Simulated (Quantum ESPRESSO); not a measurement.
# ErGa3: orders under a distortion at fixed volume

Aim: follow moments and order energies of ErGa3 with a distortion at fixed volume.

Program: Quantum ESPRESSO 7.5. Level of theory: PBE; plane waves with SSSP 1.3 efficiency PBE potentials, no spin-orbit coupling. Results are calculated unless marked as measured.

**1. The structure**

It takes space group Pm-3m (No. 221, cubic). Conventional cell: a = 4.211 Å, b = 4.211 Å, c = 4.211 Å, α = 90.00°, β = 90.00°, γ = 90.00°. Er has 12 Ga at 2.98 Å nearest. Ga has 4 Er at 2.98 Å and 8 Ga at 2.98 Å nearest. Farther neighbours are not listed.

The cell comes from the Crystallography Open Database.

The settings of this session are cheaper than careful work needs (see the inputs), so it shows what such settings give, not the properties of the crystal.

**2. Factor along z 0.92, ferro +**

Lengths along Cartesian z scale by the factor and those normal to it by its inverse root. Atoms keep their fractional places. Seeded atoms are those given a starting moment.

The input, pw.in:

```
&CONTROL
  calculation = 'scf'
  prefix = 'pwscf'
  outdir = './tmp'
  pseudo_dir = './pseudo'
  disk_io = 'nowf'
  tprnfor = .true.
  tstress = .true.
/
&SYSTEM
  ibrav = 0
  celldm(1) = 8
  nat = 4
  ntyp = 2
  ecutwfc = 70
  ecutrho = 560
  nbnd = 42
  occupations = 'smearing'
  smearing = 'fd'
  degauss = 0.00734986
  nspin = 2
  starting_magnetization(1) = 0.1364
  starting_magnetization(2) = 0
/
&ELECTRONS
  conv_thr = 8d-09
  electron_maxstep = 150
  mixing_beta = 0.3
/
ATOMIC_SPECIES
Er    167.2590 Er.paw.z_22.atompaw.wentzcovitch.v1.2.upf
Ga     69.7230 Ga.pbe-dn-kjpaw_psl.1.0.0.UPF
CELL_PARAMETERS alat
   1.0370512225192    0.0000000000000    0.0000000000000
   0.0000000000000    1.0370512225192    0.0000000000000
   0.0000000000000    0.0000000000000    0.9151282217419
ATOMIC_POSITIONS crystal
Er      0.0000000000    0.0000000000    0.0000000000
Ga      0.0000000000    0.5000000000    0.5000000000
Ga      0.5000000000    0.0000000000    0.5000000000
Ga      0.5000000000    0.5000000000    0.0000000000
K_POINTS automatic
4 4 4 0 0 0
```

Started as:

```console
$ OMP_NUM_THREADS=1 mpirun -n 2 pw.x -nk 2 -in pw.in > pw.out
```

What it wrote:

```text
Program PWSCF v.7.5 starts

     file Er.paw.z_22.atompaw.wentzcovitch.v1.2.upf: wavefunction(s)  6S 0P 5D 0D 4F 0F renormalized
     file Ga.pbe-dn-kjpaw_psl.1.0.0.UPF: wavefunction(s)  4S renormalized
     Message from routine setup:
     using ibrav=0 with symmetry is DISCOURAGED, use correct ibrav instead

     K-points division:     npool     =       2
     Subspace diagonalization in iterative solution of the eigenvalue problem:

     bravais-lattice index     =            0
     lattice parameter (alat)  =       8.0000  a.u.
     unit-cell volume          =     503.9092 (a.u.)^3
     number of atoms/cell      =            4
     number of atomic types    =            2
     number of electrons       =        61.00
     number of Kohn-Sham states=           42
     kinetic-energy cutoff     =      70.0000  Ry
     charge density cutoff     =     560.0000  Ry
     scf convergence threshold =      8.0E-09
     mixing beta               =       0.3000
     number of iterations used =            8  plain     mixing
     Exchange-correlation= SLA  PW   PBX  PBC
                           (   1   4   3   4   0   0   0)

     celldm(1)=   8.000000  celldm(2)=   0.000000  celldm(3)=   0.000000
     celldm(4)=   0.000000  celldm(5)=   0.000000  celldm(6)=   0.000000

     crystal axes: (cart. coord. in units of alat)
               a(1) = (   1.037051   0.000000   0.000000 )
               a(2) = (   0.000000   1.037051   0.000000 )
               a(3) = (   0.000000   0.000000   0.915128 )

     reciprocal axes: (cart. coord. in units 2 pi/alat)
               b(1) = (  0.964273  0.000000  0.000000 )
               b(2) = (  0.000000  0.964273  0.000000 )
               b(3) = (  0.000000  0.000000  1.092743 )

     PseudoPot. # 1 for Er read from file:
     Er.paw.z_22.atompaw.wentzcovitch.v1.2.upf
     Pseudo is Projector augmented-wave + core cor, Zval = 22.0

     PseudoPot. # 2 for Ga read from file:
     Ga.pbe-dn-kjpaw_psl.1.0.0.UPF
     Pseudo is Projector augmented-wave + core cor, Zval = 13.0

     atomic species   valence    mass     pseudopotential
     Er               22.00   167.25900     Er( 1.00)
     Ga               13.00    69.72300     Ga( 1.00)

     Starting magnetic structure
     atomic species   magnetization
     Er              0.136
     Ga              0.000

     16 Sym. Ops., with inversion, found

   Cartesian axes

     site n.     atom                  positions (alat units)
         1        Er     tau(   1) = (   0.0000000   0.0000000   0.0000000  )
         2        Ga     tau(   2) = (   0.0000000   0.5185256   0.4575641  )
         3        Ga     tau(   3) = (   0.5185256   0.0000000   0.4575641  )
         4        Ga     tau(   4) = (   0.5185256   0.5185256   0.0000000  )

     number of k points=    18  Fermi-Dirac smearing, width (Ry)=  0.0073
                       cart. coord. in units 2pi/alat
        k(    1) = (   0.0000000   0.0000000   0.0000000), wk =   0.0156250
        k(    2) = (   0.0000000   0.0000000   0.2731858), wk =   0.0312500
        k(    3) = (   0.0000000   0.0000000  -0.5463715), wk =   0.0156250
        k(    4) = (   0.0000000   0.2410681   0.0000000), wk =   0.0625000
        k(    5) = (   0.0000000   0.2410681   0.2731858), wk =   0.1250000
        [... 13 further k-points ...]

     Dense  grid:   112787 G-vectors     FFT dimensions: (  64,  64,  60)

     Smooth grid:    39811 G-vectors     FFT dimensions: (  45,  45,  40)

     Generating pointlists ...
     new r_m :   0.2853 (alat units)  2.2821 (a.u.) for type    1
     new r_m :   0.2853 (alat units)  2.2821 (a.u.) for type    2

     Initial potential from superposition of free atoms

     starting charge      60.9869, renormalised to      61.0000
     Starting wfcs are   59 randomized atomic wfcs
     Checking if some PAW data can be deallocated...

     Self-consistent Calculation

     iteration #  1     ecut=    70.00 Ry     beta= 0.30
     Davidson diagonalization with overlap
     ethr =  1.00E-02,  avg # of iterations =  3.7

     total energy              =   -1716.70682778 Ry
     estimated scf accuracy    <       4.76673722 Ry

     total magnetization       =     0.44 Bohr mag/cell
     absolute magnetization    =     0.44 Bohr mag/cell

     iteration #  2     ecut=    70.00 Ry     beta= 0.30
     Davidson diagonalization with overlap
     ethr =  7.81E-03,  avg # of iterations =  4.9

     total energy              =   -1716.49542455 Ry
     estimated scf accuracy    <      95.40496408 Ry

     total magnetization       =     0.24 Bohr mag/cell
     absolute magnetization    =     0.34 Bohr mag/cell

     [... further iterations left out ...]

     iteration # 39     ecut=    70.00 Ry     beta= 0.30
     Davidson diagonalization with overlap
     ethr =  5.46E-10,  avg # of iterations =  1.1

     total energy              =   -1719.82431660 Ry
     estimated scf accuracy    <       0.00000001 Ry

     total magnetization       =     2.52 Bohr mag/cell
     absolute magnetization    =     2.65 Bohr mag/cell

     iteration # 40     ecut=    70.00 Ry     beta= 0.30
     Davidson diagonalization with overlap
     c_bands:  1 eigenvalues not converged
     ethr =  2.03E-11,  avg # of iterations = 10.3

     Magnetic moment per site  (integrated on atomic sphere of radius R)
     atom   1 (R=0.285)  charge= 19.8458  magn=  2.5673
     atom   2 (R=0.285)  charge= 11.9348  magn= -0.0119
     atom   3 (R=0.285)  charge= 11.9348  magn= -0.0119
     atom   4 (R=0.285)  charge= 11.8713  magn= -0.0051

     End of self-consistent calculation

     [... lines left out ...]
     the Fermi energy is    12.9727 ev

!    total energy              =   -1719.82431663 Ry
     total all-electron energy =    -12550.318297 Ry
     estimated scf accuracy    <          2.1E-09 Ry
     smearing contrib. (-TS)   =      -0.01271606 Ry
     internal energy E=F+TS    =   -1719.81160057 Ry

     The total energy is F=E-TS. E is the sum of the following terms:
     one-electron contribution =    -488.33461012 Ry
     hartree contribution      =     290.61075953 Ry
     xc contribution           =    -147.65980702 Ry
     ewald contribution        =    -552.98524449 Ry
     one-center paw contrib.   =    -821.44269847 Ry

     total magnetization       =     2.52 Bohr mag/cell
     absolute magnetization    =     2.65 Bohr mag/cell

     convergence has been achieved in  40 iterations

     Forces acting on atoms (cartesian axes, Ry/au):

     atom    1 type  1   force =     0.00000000    0.00000000    0.00000000
     atom    2 type  2   force =     0.00000000    0.00000000    0.00000000
     atom    3 type  2   force =     0.00000000    0.00000000    0.00000000
     atom    4 type  2   force =     0.00000000    0.00000000    0.00000000

     Total force =     0.000000     Total SCF correction =     0.000000

     Computing stress (Cartesian axis) and pressure

          total   stress  (Ry/bohr**3)                   (kbar)     P=       33.23
   0.00001496   0.00000000   0.00000000            2.20        0.00        0.00
   0.00000000   0.00001496   0.00000000            0.00        2.20        0.00
   0.00000000   0.00000000   0.00064778            0.00        0.00       95.29

=------------------------------------------------------------------------------=
   JOB DONE.
=------------------------------------------------------------------------------=
```

Wall time 5.9 min (2 MPI ranks of Arm Neoverse V2, shared host); peak memory 1.4 GiB; 12 min of CPU time.

Spin moment in the atom's sphere by atom:

```
atom  spin moment in the atom's sphere (μB)
 Er1                                   2.57
 Ga2                                  -0.01
 Ga3                                  -0.01
 Ga4                                  -0.01
```

Read from the output:

```yaml
smearing_term_ts: 0.1730 eV
pressure: 3.323 GPa
magnetization: 2.523 μB
absolute_magnetization: 2.649 μB
final_state: ferromagnetic
```

**3. Factor along z 0.92, no spin polarisation**

pw.in: that of step 2 with these lines changed.

```diff
@@ -16,3 +16,3 @@
   ecutrho = 560
-  nbnd = 42
+  nbnd = 40
   occupations = 'smearing'
@@ -20,5 +20,2 @@
   degauss = 0.00734986
-  nspin = 2
-  starting_magnetization(1) = 0.1364
-  starting_magnetization(2) = 0
 /
```

What it wrote:

```text
     [... lines left out ...]
Program PWSCF v.7.5 starts
     [... lines left out ...]
     number of atoms/cell      =            4
     [... lines left out ...]
     number of electrons       =        61.00
     number of Kohn-Sham states=           40
     kinetic-energy cutoff     =      70.0000  Ry
     charge density cutoff     =     560.0000  Ry
     scf convergence threshold =      8.0E-09
     [... lines left out ...]
     16 Sym. Ops., with inversion, found
     [... lines left out ...]
     number of k points=    18  Fermi-Dirac smearing, width (Ry)=  0.0073
     [... lines left out ...]
     iteration # 31     ecut=    70.00 Ry     beta= 0.30
     [... lines left out ...]
     the Fermi energy is    12.8047 ev
!    total energy              =   -1719.74642343 Ry
     [... lines left out ...]
     estimated scf accuracy    <          2.5E-09 Ry
     smearing contrib. (-TS)   =      -0.03716464 Ry
     [... lines left out ...]
     convergence has been achieved in  31 iterations
     [... lines left out ...]
     Total force =     0.000000     Total SCF correction =     0.000000
     [... lines left out ...]
          total   stress  (Ry/bohr**3)                   (kbar)     P=       25.37
     [... lines left out ...]
```

The job ended after 2.8 min (2 MPI ranks; peak memory 1.2 GiB; 5.6 min of CPU time).

Read from the output:

```
smearing term TS : 0.5057 eV
pressure         : 2.537 GPa
final state      : non-magnetic (no spin polarisation)
```

**4. Factor along z 1.08, ferro +**

pw.in: that of step 3 with these lines changed.

```diff
@@ -16,3 +16,3 @@
   ecutrho = 560
-  nbnd = 40
+  nbnd = 42
   occupations = 'smearing'
@@ -20,2 +20,5 @@
   degauss = 0.00734986
+  nspin = 2
+  starting_magnetization(1) = 0.1364
+  starting_magnetization(2) = 0
 /
@@ -30,5 +33,5 @@
 CELL_PARAMETERS alat
-   1.0370512225192    0.0000000000000    0.0000000000000
-   0.0000000000000    1.0370512225192    0.0000000000000
-   0.0000000000000    0.0000000000000    0.9151282217419
+   0.9571549368938    0.0000000000000    0.0000000000000
+   0.0000000000000    0.9571549368938    0.0000000000000
+   0.0000000000000    0.0000000000000    1.0742809559579
 ATOMIC_POSITIONS crystal
```

What it wrote:

```text
     [... lines left out ...]
Program PWSCF v.7.5 starts
     [... lines left out ...]
     number of atoms/cell      =            4
     [... lines left out ...]
     number of electrons       =        61.00
     number of Kohn-Sham states=           42
     kinetic-energy cutoff     =      70.0000  Ry
     charge density cutoff     =     560.0000  Ry
     scf convergence threshold =      8.0E-09
     [... lines left out ...]
     16 Sym. Ops., with inversion, found
     [... lines left out ...]
     number of k points=    18  Fermi-Dirac smearing, width (Ry)=  0.0073
     [... lines left out ...]
     iteration # 26     ecut=    70.00 Ry     beta= 0.30
     [... lines left out ...]
     Magnetic moment per site  (integrated on atomic sphere of radius R)
     atom   1 (R=0.279)  charge= 19.7413  magn=  2.5140
     atom   2 (R=0.279)  charge= 11.7775  magn= -0.0102
     atom   3 (R=0.279)  charge= 11.7775  magn= -0.0102
     atom   4 (R=0.279)  charge= 11.8339  magn= -0.0155
     [... lines left out ...]
     the Fermi energy is    12.8100 ev
!    total energy              =   -1719.80283542 Ry
     [... lines left out ...]
     estimated scf accuracy    <          2.4E-09 Ry
     smearing contrib. (-TS)   =      -0.02991546 Ry
     [... lines left out ...]
     total magnetization       =     2.45 Bohr mag/cell
     absolute magnetization    =     2.59 Bohr mag/cell
     convergence has been achieved in  26 iterations
     [... lines left out ...]
     Total force =     0.000000     Total SCF correction =     0.000000
     [... lines left out ...]
          total   stress  (Ry/bohr**3)                   (kbar)     P=       27.69
     [... lines left out ...]
```

Run time: 4.5 min. Hardware: 2 MPI ranks; peak memory 1.3 GiB; 8.9 min of CPU time.

This step gave:

* smearing term TS: 0.4070 eV
* pressure: 2.769 GPa
* magnetization: 2.446 μB
* absolute magnetization: 2.59 μB
* final state: ferromagnetic
* largest moment: 2.514 μB

**5. All points**

The runs not shown differ from these in the moved quantity alone.

States, by row:

```csv
tetragonal,ferro +,no spin polarisation
0.92,ferromagnetic,non-magnetic
0.96,ferromagnetic,non-magnetic
1,ferromagnetic,non-magnetic
1.04,ferromagnetic,non-magnetic
1.08,ferromagnetic,non-magnetic
```

The largest site moment, ferro + by tetragonal:

```
tetragonal (factor)  largest site moment, ferro + (μB)
             0.9200                               2.57
             0.9600                               2.55
             1.0000                               2.56
             1.0400                               2.51
             1.0800                               2.51
```

Table of energy less that of the parallel start, no spin polarisation by tetragonal:

```
tetragonal (factor)  energy less that of the parallel start, no spin polarisation (meV a seeded atom)
             0.9200                                                                              1060
             0.9600                                                                              1018
             1.0000                                                                              1017
             1.0400                                                                               814
             1.0800                                                                               814
```

The energy over the lowest by tetragonal; values in meV an atom:

```
tetragonal (factor)  ferro +  no spin polarisation
             0.9200     30.3                   295
             0.9600     12.2                   267
             1.0000        0                   254
             1.0400     63.9                   268
             1.0800      103                   307
```

**6. Outcome**

- moment, parallel start: 2.51 to 2.57 μB
- states met from these starts: ferromagnetic

In words: The moment of the parallel start goes from 2.57 μB at 0.92 to 2.51 μB at 1.08. The net moment of the cell goes from 2.52 to 2.45 μB. The radius of the spheres follows the nearest distance, so part of the change of the site moments is the spheres'. The energy against the spinless run jumps between two points, so runs change to another solution there. Only a parallel start was run beside the spinless one, so opposed or spiral orders, which may lie lower, are not probed. Open 4f shells have many stationary orbital fillings, so the state need not be the lowest, and spin-only moments miss the orbital part. Without a U the 4f states are treated as itinerant, which they seldom are. Energies are free energies at an electronic temperature of 1160 K, which lowers moments and differences where the moments are itinerant.

[Logs and program files are shortened in this print: banners, set-up blocks, solver, clock and traceback lines can be left out without a mark of their own.]

[Logs are printed without paths, hosts, clocks, repeated set-up lines and the standing remarks that a program may print on its own settings, such as how far it seeks lower states.]

[Hosts, paths, dates, database ids (printed as entryN), source tags and the programs' standing remarks are cut or masked in the printed files.]

[Where a cell is said to come from a database of computed structures, the database is the Materials Project.]
